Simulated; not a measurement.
# Te2Mo (P6_3/mmc): the gap under strain at three levels, part 2 of 3

Does the cheap functional get the change of gap under strain right for Te2Mo (P6_3/mmc)?

A semilocal functional, HSE06 and G0W0, plane waves, PAW. Known limits of the many-body steps: not at the basis limit; no spin-orbit coupling; coarse k mesh.

So far. Step 3 (Unstrained: G0W0): The gap on the mesh goes from 0.81 eV to 0.97 eV, a correction of +0.15 eV, though a band edge has moved to another state. The start differs from the 0.70 eV found before because this mesh misses an edge. Step 4 (Unstrained: HSE06): The gap stands +0.39 eV against PBE.

## Step 5: Hydrostatic +3.0 %: PBE

This step: DFT, PBE, plane waves, PAW; PAW set soft_1.

The cell differs from the one that the last finished run ended in (a 3.518 → 3.624 Å, b 3.518 → 3.624 Å, c 13.974 → 14.393 Å).

The input, input.yaml:

```yaml
crystal:
  lattice:
    - [3.623746, 0.0, 0.0]
    - [-1.811873, 3.1382560929, 0.0]
    - [0.0, 0.0, 14.392808]
  atoms:
    - { symbol: Te, position: [0.3333333333, 0.6666666667, 0.6261608915] }
    - { symbol: Te, position: [0.6666666667, 0.3333333333, 0.1261608915] }
    - { symbol: Te, position: [0.3333333333, 0.6666666667, 0.8738391085] }
    - { symbol: Te, position: [0.6666666667, 0.3333333333, 0.3738391085] }
    - { symbol: Mo, position: [0.3333333333, 0.6666666667, 0.25] }
    - { symbol: Mo, position: [0.6666666667, 0.3333333333, 0.75] }
kpoints:
  mp_grid: { grid: [12, 12, 2] }
  band_path:
    path:
      - [0.0, 0.0, 0.0]
      - [0.5, 0.0, 0.0]
      - [0.33333333, 0.33333333, 0.0]
      - [0.0, 0.0, 0.5]
      - [0.5, 0.0, 0.5]
      - [0.33333333, 0.33333333, 0.5]
      - [0.199999998, 0.199999998, 0.0]
    npoints: 1
hamiltonian:
  xc: pbe
  pseudopotentials: { kind: paw, paw: { folder: soft_1 } }
scf:
  occupations: { method: fermi_dirac, width: 0.02 }
  n_extra_bands: 6
output:
  eigenvalues: true
  write_density: true
  write_potential: true
  elf: true
  volumetric_format: npy
```

Launch:

```bash
$ dft run input.yaml --threads 4 --pin off --max-ram 138240MiB --backend cuda --events-out ev --progress --plain --runs-dir out --devices 1 --max-vram 26GiB
```

Numbers of over 12 decimals in the logs are rounded to 6 here.

The log of the run:

```text
[...]
GPUs: using 1 of 1 available (devices: 1).
[...]
GPU FFT provider: cuFFT
GPU libraries: cuBLAS 13.8.2, cuFFT 12.4.0, cuSOLVER 12.3.4
Crystal: 6 atoms, lattice volume = 163.679 Å³
Basis set: ecut = 420 eV, 3157 PW (Γ)
Bands: 52, of which v1, the nominal top of the filled ones, is band 46 counted from 1 (45 counted from 0)
Symmetry: 24 space group operations
[...]
k-points: 38 of 288
[...]
GPU buffer pool allocated for 62500 grid points (all kernels)
[...]
SCF iter   1: F=—  HF=-37835.477352 eV  |F-HF|=—  |Δ(HF+E_count)|=         —  Δρ=5.58e-2  dr2=7.99e0  ethr=3.10e-3  ⟨swp⟩=6.8  Hψ=7635  notcnv=0
[...]
SCF iter  10: F=-37833.878025 eV  HF=-37833.878025 eV  |F-HF|=1.51e-9  |Δ(HF+E_count)|=   1.19e-7  Δρ=1.43e-6  dr2=6.61e-9  ethr=1.09e-10  ⟨swp⟩=3.9  Hψ=5019  notcnv=0
SCF 1 converged in 10 iterations: F = -37833.878025 eV  dr2 = 6.61e-9
[...]
SCF converged after 10 iterations
Free energy (F): -37833.878025 eV
[...]
Internal energy: -37833.878025 eV  (E = F + TS)
E sigma→0 (E₀):  -37833.878025 eV
Fermi energy:    11.361577 eV
[...]
--- Band table (eV; the first three rows and the last of 38) ---
  k-point 0: bands = [... 42 lower, 9.8648, 10.2447, 10.6137, 11.0344, 13.6241, 13.6241, 13.7054, 13.7054, ... 2 higher]
  k-point 1: bands = [... 42 lower, 9.8525, 9.8525, 10.9437, 10.9437, 13.6525, 13.6525, 13.6525, 13.6525, ... 2 higher]
  k-point 2: bands = [... 42 lower, 9.8767, 10.2540, 10.7704, 10.9332, 13.3217, 13.3619, 13.4782, 13.5489, ... 2 higher]
  k-point 37: bands = [... 42 lower, 9.1810, 9.1810, 10.7790, 10.7790, 11.7299, 11.7299, 12.7519, 12.7519, ... 2 higher]
```

It took 5.8 s on 1 × NVIDIA H100 80GB HBM3 (shared by 3 runs) with 4 threads of AMD EPYC 7R13 (Zen 3), shared host; peak memory 0.99 GiB; 4.8 s of CPU time.

This step gave:

* gap: 0.6940 eV
* valence top at: Γ
* conduction bottom at: K
* least direct gap: 0.8694 eV

The gap is indirect, with the least direct gap 0.18 eV higher.

## Step 6: Hydrostatic +3.0 %: G0W0

This step: G0W0 on PBE, plane waves, PAW; PAW set soft_1.

input.yaml, the sections that differ from step 5:

```yaml
kpoints:
  mp_grid: { grid: [6, 6, 2] }
scf:
  occupations: { method: fixed }
gw:
  n_empty_bands: 563
  ecut_chi: 140
  qp_bands: [v2, c2]
  qp_kpoints: band_edges
  screening: { model: contour_deformation }
# crystal, hamiltonian: as in step 5
# output: removed
```

The log of the run:

```text
GPUs: using 1 of 1 available (devices: 1).
[...]
GPU FFT provider: cuFFT
GPU libraries: cuBLAS 13.8.2, cuFFT 12.4.0, cuSOLVER 12.3.4
Crystal: 6 atoms, lattice volume = 163.679 Å³
Basis set: ecut = 420 eV, 3157 PW (Γ)
Bands: 56, of which v1, the nominal top of the filled ones, is band 46 counted from 1 (45 counted from 0)
Symmetry: 24 space group operations
[...]
k-points: 14 of 72
[...]
1    48     13.6523   -12.5507    -4.0678   -16.7119  0.7165    13.7461    13.7457  root
[...]
13    45     10.7795   -18.2755     0.1269   -18.1831  0.7017    10.8140    10.8141  root
    13    46     10.7795   -18.2755     0.1269   -18.1831  0.7017    10.8140    10.8141  root
    13    47     11.7281   -15.3004    -3.8339   -19.4387  0.6928    12.0350    12.0324  root
    13    48     11.7281   -15.3004    -3.8339   -19.4387  0.6928    12.0350    12.0324  root
[key lines of the parts left out:]
SCF converged after 9 iterations
Free energy (F): -37833.875740 eV
Fermi energy:    11.032857 eV
```

Elapsed: 42 s, on 1 × NVIDIA H100 80GB HBM3 (shared by 3 runs) with 4 threads; peak memory 2.7 GiB.

This step gave:

```
bands summed                                 : 609
RPA ε∞ on this mesh (eigenvalues)            : 8.273, 20.20, 20.20
plane waves in the screening matrix          : 627
G0W0 gap on the mesh                         : 1.013 eV
k of the valence top                         : 0, 0, 0
k of the conduction bottom                   : 0.3333, 0.3333, 0
starting gap on the mesh                     : 0.6937 eV
least direct G0W0 gap on the computed points : 1.124 eV
```

The gap on the mesh goes from 0.69 eV to 1.01 eV, a correction of +0.32 eV. Between the two edge states, bare exchange in place of the xc potential would open the gap by 4.42 eV, and correlation takes back 4.10 eV.

## Step 7: Hydrostatic +3.0 %: HSE06

This step: DFT, HSE06, plane waves, PAW; PAW set soft_1.

Edit input.yaml of step 6 so:

```diff
@@ -14,4 +14,14 @@
   mp_grid: { grid: [6, 6, 2] }
+  band_path:
+    path:
+      - [0.0, 0.0, 0.0]
+      - [0.5, 0.0, 0.0]
+      - [0.33333333, 0.33333333, 0.0]
+      - [0.0, 0.0, 0.5]
+      - [0.5, 0.0, 0.5]
+      - [0.33333333, 0.33333333, 0.5]
+      - [0.199999998, 0.199999998, 0.0]
+    npoints: 1
 hamiltonian:
-  xc: pbe
+  xc: hse06
   pseudopotentials: { kind: paw, paw: { folder: soft_1 } }
@@ -19,7 +29,8 @@
   occupations: { method: fixed }
-gw:
-  n_empty_bands: 563
-  ecut_chi: 140
-  qp_bands: [v2, c2]
-  qp_kpoints: band_edges
-  screening: { model: contour_deformation }
+  n_extra_bands: 6
+output:
+  eigenvalues: true
+  write_density: true
+  write_potential: true
+  elf: true
+  volumetric_format: npy
```

The log of the run:

```text
[...]
GPUs: using 1 of 1 available (devices: 1).
[...]
GPU FFT provider: cuFFT
GPU libraries: cuBLAS 13.8.2, cuFFT 12.4.0, cuSOLVER 12.3.4
Crystal: 6 atoms, lattice volume = 163.679 Å³
Basis set: ecut = 420 eV, 3157 PW (Γ)
Bands: 52, of which v1, the nominal top of the filled ones, is band 46 counted from 1 (45 counted from 0)
Symmetry: 24 space group operations
[...]
k-points: 14 of 72
[...]
Fermi energy:    10.711263 eV
[...]
--- Band table (eV; the first three rows and the last of 14) ---
  k-point 0: bands = [... 42 lower, 9.3932, 9.8271, 10.1606, 10.7113, 13.8796, 13.8796, 13.9682, 13.9682, ... 2 higher]
  k-point 1: bands = [... 42 lower, 9.3786, 9.3786, 10.5921, 10.5921, 13.9105, 13.9105, 13.9105, 13.9105, ... 2 higher]
  k-point 2: bands = [... 42 lower, 9.2803, 9.8089, 10.2309, 10.2335, 12.8721, 13.0830, 13.2311, 13.3714, ... 2 higher]
  k-point 13: bands = [... 42 lower, 8.5684, 8.5684, 10.4822, 10.4822, 11.8037, 11.8037, 12.9482, 12.9482, ... 2 higher]
[key lines of the parts left out:]
Free energy (F): -37855.427547 eV
```

Wall time 36 s (1 × NVIDIA H100 80GB HBM3 (shared by 3 runs) with 4 threads); peak memory 1.6 GiB.

Numbers from this step:

| Property | Result |
| --- | --- |
| gap | 1.091 eV |
| valence top at | Γ |
| conduction bottom at | K |
| least direct gap | 1.237 eV |

The gap stands +0.40 eV against PBE.

## Step 8: Hydrostatic -1.5 %: PBE

This step: DFT, PBE, plane waves, PAW; PAW set soft_1.

The cell differs from the one that the last finished run ended in (a 3.624 → 3.465 Å, b 3.624 → 3.465 Å, c 14.393 → 13.764 Å).

The input, input.yaml:

```yaml
crystal:
  lattice:
    - [3.465427, 0.0, 0.0]
    - [-1.7327135, 3.001147817, 0.0]
    - [0.0, 0.0, 13.763996]
  atoms:
    - { symbol: Te, position: [0.3333333333, 0.6666666667, 0.6170472816] }
    - { symbol: Te, position: [0.6666666667, 0.3333333333, 0.1170472816] }
    - { symbol: Te, position: [0.3333333333, 0.6666666667, 0.8829527184] }
    - { symbol: Te, position: [0.6666666667, 0.3333333333, 0.3829527184] }
    - { symbol: Mo, position: [0.3333333333, 0.6666666667, 0.25] }
    - { symbol: Mo, position: [0.6666666667, 0.3333333333, 0.75] }
kpoints:
  mp_grid: { grid: [12, 12, 2] }
  band_path:
    path:
      - [0.0, 0.0, 0.0]
      - [0.5, 0.0, 0.0]
      - [0.33333333, 0.33333333, 0.0]
      - [0.0, 0.0, 0.5]
      - [0.5, 0.0, 0.5]
      - [0.33333333, 0.33333333, 0.5]
      - [0.199999998, 0.199999998, 0.0]
    npoints: 1
hamiltonian:
  xc: pbe
  pseudopotentials: { kind: paw, paw: { folder: soft_1 } }
scf:
  occupations: { method: fermi_dirac, width: 0.02 }
  n_extra_bands: 6
output:
  eigenvalues: true
  write_density: true
  write_potential: true
  elf: true
  volumetric_format: npy
```

The log of the run:

```text
[...]
GPUs: using 1 of 1 available (devices: 1).
[...]
GPU FFT provider: cuFFT
GPU libraries: cuBLAS 13.8.2, cuFFT 12.4.0, cuSOLVER 12.3.4
Crystal: 6 atoms, lattice volume = 143.149 Å³
Basis set: ecut = 420 eV, 2777 PW (Γ)
Bands: 52, of which v1, the nominal top of the filled ones, is band 46 counted from 1 (45 counted from 0)
Symmetry: 24 space group operations
[...]
k-points: 38 of 288
[...]
--- Band table (eV; the first three rows and the last of 38) ---
  k-point 0: bands = [... 42 lower, 12.3684, 12.3684, 13.0044, 13.2342, 16.2914, 16.2914, 16.4759, 16.4759, ... 2 higher]
  k-point 1: bands = [... 42 lower, 12.3460, 12.3460, 13.1725, 13.1725, 16.3315, 16.3315, 16.3315, 16.3315, ... 2 higher]
  k-point 2: bands = [... 42 lower, 12.2385, 12.3239, 13.1343, 13.2052, 15.8968, 15.9972, 16.0655, 16.2129, ... 2 higher]
  k-point 37: bands = [... 42 lower, 11.1518, 11.1518, 13.0444, 13.0444, 14.4081, 14.4081, 14.7700, 14.7700, ... 2 higher]
[key lines of the parts left out:]
SCF converged after 9 iterations
Free energy (F): -37833.710861 eV
Fermi energy:    13.580062 eV
```

The job ended after 7.4 s (1 × NVIDIA H100 80GB HBM3 (shared by 3 runs) with 4 threads; peak memory 0.98 GiB; 6.2 s of CPU time).

Numbers from this step:

```yaml
gap: 0.6291 eV
valence_top_at: K
conduction_bottom_at: k = (0.200, 0.200, 0.000)
least_direct_gap: 0.9664 eV
```

The gap is indirect, with the least direct gap 0.34 eV higher.

## Step 9: Hydrostatic -1.5 %: G0W0

This step: G0W0 on PBE, plane waves, PAW; PAW set soft_1.

input.yaml, the sections that differ from step 8:

```yaml
kpoints:
  mp_grid: { grid: [6, 6, 2] }
scf:
  occupations: { method: fixed }
gw:
  n_empty_bands: 563
  ecut_chi: 140
  qp_bands: [v2, c2]
  qp_kpoints: band_edges
  screening: { model: contour_deformation }
# crystal, hamiltonian: as in step 8
# output: removed
```

The log of the run:

```text
GPUs: using 1 of 1 available (devices: 1).
[...]
GPU FFT provider: cuFFT
GPU libraries: cuBLAS 13.8.2, cuFFT 12.4.0, cuSOLVER 12.3.4
Crystal: 6 atoms, lattice volume = 143.149 Å³
Basis set: ecut = 420 eV, 2777 PW (Γ)
Bands: 56, of which v1, the nominal top of the filled ones, is band 46 counted from 1 (45 counted from 0)
Symmetry: 24 space group operations
[...]
k-points: 14 of 72
[...]
1    48     16.3313   -12.6126    -4.2004   -16.8575  0.7300    16.3759    16.3758  root
[...]
13    45     13.0463   -17.8851     0.2696   -17.6112  0.7208    13.0420    13.0420  root
    13    46     13.0463   -17.8851     0.2696   -17.6112  0.7208    13.0420    13.0420  root
    13    47     14.4078   -15.3722    -4.1309   -19.7913  0.7110    14.6979    14.6960  root
    13    48     14.4078   -15.3722    -4.1309   -19.7913  0.7110    14.6979    14.6960  root
[key lines of the parts left out:]
SCF converged after 9 iterations
Free energy (F): -37833.710787 eV
Fermi energy:    13.246881 eV
```

The job ended after 42 s (1 × NVIDIA H100 80GB HBM3 (shared by 3 runs) with 4 threads; peak memory 2.2 GiB; 75 s of CPU time).

This step gave:

- bands summed: 609
- RPA ε∞ on this mesh (eigenvalues): 13.24, 19.96, 19.96
- plane waves in the screening matrix: 549
- G0W0 gap on the mesh: 0.8733 eV
- k of the valence top: 0.3333, 0.3333, 0
- k of the conduction bottom: 0.1667, 0.1667, 0
- starting gap on the mesh: 0.7556 eV
- least direct G0W0 gap on the computed points: 1.113 eV

The gap on the mesh goes from 0.76 eV to 0.87 eV, a correction of +0.12 eV. Between the two edge states, bare exchange in place of the xc potential would open the gap by 3.78 eV, and correlation takes back 3.67 eV. The start differs from the 0.63 eV found before because this mesh misses an edge.

## Step 10: Hydrostatic -1.5 %: HSE06

This step: DFT, HSE06, plane waves, PAW; PAW set soft_1.

Edit input.yaml of step 9 so:

```diff
@@ -14,4 +14,14 @@
   mp_grid: { grid: [6, 6, 2] }
+  band_path:
+    path:
+      - [0.0, 0.0, 0.0]
+      - [0.5, 0.0, 0.0]
+      - [0.33333333, 0.33333333, 0.0]
+      - [0.0, 0.0, 0.5]
+      - [0.5, 0.0, 0.5]
+      - [0.33333333, 0.33333333, 0.5]
+      - [0.199999998, 0.199999998, 0.0]
+    npoints: 1
 hamiltonian:
-  xc: pbe
+  xc: hse06
   pseudopotentials: { kind: paw, paw: { folder: soft_1 } }
@@ -19,7 +29,4 @@
   occupations: { method: fixed }
-gw:
-  n_empty_bands: 563
-  ecut_chi: 140
-  qp_bands: [v2, c2]
-  qp_kpoints: band_edges
-  screening: { model: contour_deformation }
+  n_extra_bands: 6
+output:
+  eigenvalues: true
```

The log of the run:

```text
[...]
GPUs: using 1 of 1 available (devices: 1).
[...]
GPU FFT provider: cuFFT
GPU libraries: cuBLAS 13.8.2, cuFFT 12.4.0, cuSOLVER 12.3.4
Crystal: 6 atoms, lattice volume = 143.149 Å³
Basis set: ecut = 420 eV, 2777 PW (Γ)
Bands: 52, of which v1, the nominal top of the filled ones, is band 46 counted from 1 (45 counted from 0)
Symmetry: 24 space group operations
[...]
k-points: 14 of 72
[...]
Fermi energy:    12.945601 eV
[...]
--- Band table (eV; the first three rows and the last of 14) ---
  k-point 0: bands = [... 42 lower, 11.9343, 11.9343, 12.5749, 12.9336, 16.5741, 16.5741, 16.7738, 16.7738, ... 2 higher]
  k-point 1: bands = [... 42 lower, 11.9073, 11.9073, 12.8357, 12.8357, 16.6168, 16.6168, 16.6168, 16.6168, ... 2 higher]
  k-point 2: bands = [... 42 lower, 11.5774, 11.6778, 12.4116, 12.5828, 15.3300, 15.5848, 15.6885, 15.9080, ... 2 higher]
  k-point 13: bands = [... 42 lower, 10.5245, 10.5245, 12.7320, 12.7320, 14.5550, 14.5550, 14.9322, 14.9322, ... 2 higher]
[key lines of the parts left out:]
Free energy (F): -37855.452279 eV
```

The job ended after 22 s (1 × NVIDIA H100 80GB HBM3 (shared by 3 runs) with 4 threads; peak memory 1.5 GiB; 51 s of CPU time).

This step gave:

* gap: 1.001 eV
* valence top at: K
* conduction bottom at: k = (0.200, 0.200, 0.000)
* least direct gap: 1.372 eV

The gap stands +0.37 eV against PBE.

## Step 11: Uniaxial along z +1.0 %: PBE

This step: DFT, PBE, plane waves, PAW; PAW set soft_1.

The cell differs from the one that the last finished run ended in (a 3.465 → 3.518 Å, b 3.465 → 3.518 Å, c 13.764 → 14.113 Å).

The input, input.yaml:

```yaml
crystal:
  lattice:
    - [3.5182, 0.0, 0.0]
    - [-1.7591, 3.0468505756, 0.0]
    - [0.0, 0.0, 14.113336]
  atoms:
    - { symbol: Te, position: [0.3333333333, 0.6666666667, 0.6212835473] }
    - { symbol: Te, position: [0.6666666667, 0.3333333333, 0.1212835473] }
    - { symbol: Te, position: [0.3333333333, 0.6666666667, 0.8787164527] }
    - { symbol: Te, position: [0.6666666667, 0.3333333333, 0.3787164527] }
    - { symbol: Mo, position: [0.3333333333, 0.6666666667, 0.25] }
    - { symbol: Mo, position: [0.6666666667, 0.3333333333, 0.75] }
kpoints:
  mp_grid: { grid: [12, 12, 2] }
  band_path:
    path:
      - [0.0, 0.0, 0.0]
      - [0.5, 0.0, 0.0]
      - [0.33333333, 0.33333333, 0.0]
      - [0.0, 0.0, 0.5]
      - [0.5, 0.0, 0.5]
      - [0.33333333, 0.33333333, 0.5]
      - [0.199999998, 0.199999998, 0.0]
    npoints: 1
hamiltonian:
  xc: pbe
  pseudopotentials: { kind: paw, paw: { folder: soft_1 } }
scf:
  occupations: { method: fermi_dirac, width: 0.02 }
  n_extra_bands: 6
output:
  eigenvalues: true
```

The log of the run:

```text
[...]
GPUs: using 1 of 1 available (devices: 1).
[...]
GPU FFT provider: cuFFT
GPU libraries: cuBLAS 13.8.2, cuFFT 12.4.0, cuSOLVER 12.3.4
Crystal: 6 atoms, lattice volume = 151.287 Å³
Basis set: ecut = 420 eV, 2969 PW (Γ)
Bands: 52, of which v1, the nominal top of the filled ones, is band 46 counted from 1 (45 counted from 0)
Symmetry: 24 space group operations
[...]
k-points: 38 of 288
[...]
--- Band table (eV; the first three rows and the last of 38) ---
  k-point 0: bands = [... 42 lower, 11.3164, 11.3164, 11.8532, 12.2322, 15.1939, 15.1939, 15.3190, 15.3190, ... 2 higher]
  k-point 1: bands = [... 42 lower, 11.3004, 11.3004, 12.1390, 12.1390, 15.2300, 15.2300, 15.2300, 15.2300, ... 2 higher]
  k-point 2: bands = [... 42 lower, 11.2548, 11.2856, 12.0757, 12.1414, 14.8282, 14.9281, 14.9582, 15.0716, ... 2 higher]
  k-point 37: bands = [... 42 lower, 10.2849, 10.2849, 12.0971, 12.0971, 13.2988, 13.2988, 13.8855, 13.8855, ... 2 higher]
[key lines of the parts left out:]
SCF converged after 9 iterations
Free energy (F): -37833.870444 eV
Fermi energy:    12.622545 eV
```

Elapsed: 5.4 s, on 1 × NVIDIA H100 80GB HBM3 (shared by 3 runs) with 4 threads; peak memory 0.93 GiB; 4.9 s of CPU time.

This step gave:

```yaml
gap: 0.7556 eV
valence_top_at: Γ
conduction_bottom_at: k = (0.200, 0.200, 0.000)
least_direct_gap: 1.059 eV
```

The gap is indirect, with the least direct gap 0.30 eV higher.

## Step 12: Uniaxial along z +1.0 %: G0W0

This step: G0W0 on PBE, plane waves, PAW; PAW set soft_1.

input.yaml, the sections that differ from step 11:

```yaml
kpoints:
  mp_grid: { grid: [6, 6, 2] }
scf:
  occupations: { method: fixed }
gw:
  n_empty_bands: 563
  ecut_chi: 140
  qp_bands: [v2, c2]
  qp_kpoints: band_edges
  screening: { model: contour_deformation }
# crystal, hamiltonian: as in step 11
# output: removed
```

The log of the run:

```text
GPUs: using 1 of 1 available (devices: 1).
[...]
GPU FFT provider: cuFFT
GPU libraries: cuBLAS 13.8.2, cuFFT 12.4.0, cuSOLVER 12.3.4
Crystal: 6 atoms, lattice volume = 151.287 Å³
Basis set: ecut = 420 eV, 2969 PW (Γ)
Bands: 56, of which v1, the nominal top of the filled ones, is band 46 counted from 1 (45 counted from 0)
Symmetry: 24 space group operations
[...]
k-points: 14 of 72
[...]
1    48     15.2298   -12.5745    -4.1570   -16.7983  0.7244    15.2967    15.2965  root
[...]
13    45     12.0984   -18.0512     0.2242   -17.8339  0.7144    12.1053    12.1053  root
    13    46     12.0984   -18.0512     0.2242   -17.8339  0.7144    12.1053    12.1053  root
    13    47     13.2979   -15.3379    -4.0313   -19.6677  0.7053    13.5984    13.5963  root
    13    48     13.2979   -15.3379    -4.0313   -19.6677  0.7053    13.5984    13.5963  root
[key lines of the parts left out:]
SCF converged after 9 iterations
Free energy (F): -37833.869465 eV
Fermi energy:    12.233537 eV
```

It took 34 s on 1 × NVIDIA H100 80GB HBM3 (shared by 3 runs) with 4 threads; peak memory 2.3 GiB; 65 s of CPU time.

Numbers from this step:

- bands summed: 609
- RPA ε∞ on this mesh (eigenvalues): 10.35, 19.50, 19.50
- plane waves in the screening matrix: 561
- G0W0 gap on the mesh: 0.9893 eV
- k of the valence top: 0.3333, 0.3333, 0
- k of the conduction bottom: 0.1667, 0.1667, 0
- starting gap on the mesh: 0.8659 eV
- least direct G0W0 gap on the computed points: 1.330 eV

The gap on the mesh goes from 0.87 eV to 0.99 eV, a correction of +0.12 eV. Between the two edge states, bare exchange in place of the xc potential would open the gap by 3.84 eV, and correlation takes back 3.72 eV. The start differs from the 0.76 eV found before because this mesh misses an edge.

(Continued in part 3 of 3.)

[Paths, hosts, dates, memory and timing lines, banners, echoed tables and standing remarks are left out of the program output.]

[Logs are printed without paths, hosts, clocks, repeated set-up lines and the standing remarks that a program may print on its own settings, such as how far it seeks lower states.]

[Runs of the session that timed out or met a known fault of the program may be left out.]

[Cells called generated may have been cut or substituted from an entry of the Crystallography Open Database or the Materials Project.]

[Hosts, paths, dates, database ids (printed as entryN), source tags and the programs' standing remarks are cut or masked in the printed files.]
